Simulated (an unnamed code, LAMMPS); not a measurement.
**What do other settings change for liquid 80SiO2-20Li2O (mol %) at 1800 K (75 atoms)?**

Density of this cell: 2.26 g/cm³. The cell holds 75 atoms: 20 Si, 10 Li and 45 O. Its edges and angles: a = 9.974 Å, b = 9.974 Å, c = 9.974 Å, α = 90.0°, β = 90.0°, γ = 90.0°. 75 atoms (20 Si, 10 Li, 45 O) placed at random at 2.26 g/cm³, melted at 4000 K for 10 ps at fixed volume with the Morse and Coulomb pair potential with partial charges (Pedone, Malavasi, Menziani, Cormack and Segre, J. Phys. Chem. B 110, 11780 (2006)). Snapshot at the end of a hold of 10 ps at 1800 K and fixed volume.

Geometry: as in the input.

Reference run: Kohn-Sham DFT, PBE, PAW (set soft_2), plane waves (unnamed code), cutoff 420 eV, Γ point, fermi-dirac smearing of 0.05 eV.

| Quantity | Value |
| --- | --- |
| r.m.s. force component | 2.865 eV/Å |
| pressure | 6.542 GPa |
| gap (highest filled to lowest empty level) | 3.08 eV |
| SCF cycles | 9 |
| time | 9.5 s on 4 threads of Intel Xeon 6975P-C (Granite Rapids), shared host |

Variants, in no order:
A. functional r2SCAN (500 eV)
B. k-mesh 2×2×2
C. own harder PAW set (930 eV)
D. cutoff 300 eV
E. functional PBEsol

**Question.** Rank the variants by how far their forces lie from the reference's, least first.

B, C, D, E, A.

```
                       variant  Δ force, r.m.s. (meV/Å)  share of r.m.s. force (%)
               B. k-mesh 2×2×2                     6.03                      0.210
C. own harder PAW set (930 eV)                     14.2                      0.495
              D. cutoff 300 eV                     35.7                       1.25
          E. functional PBEsol                     66.2                       2.31
 A. functional r2SCAN (500 eV)                      158                       5.52
```

[Logs are printed without paths, hosts, clocks, repeated set-up lines and the standing remarks that a program may print on its own settings, such as how far it seeks lower states.]

[Hosts, paths, dates, database ids (printed as entryN), source tags and the programs' standing remarks are cut or masked in the printed files.]
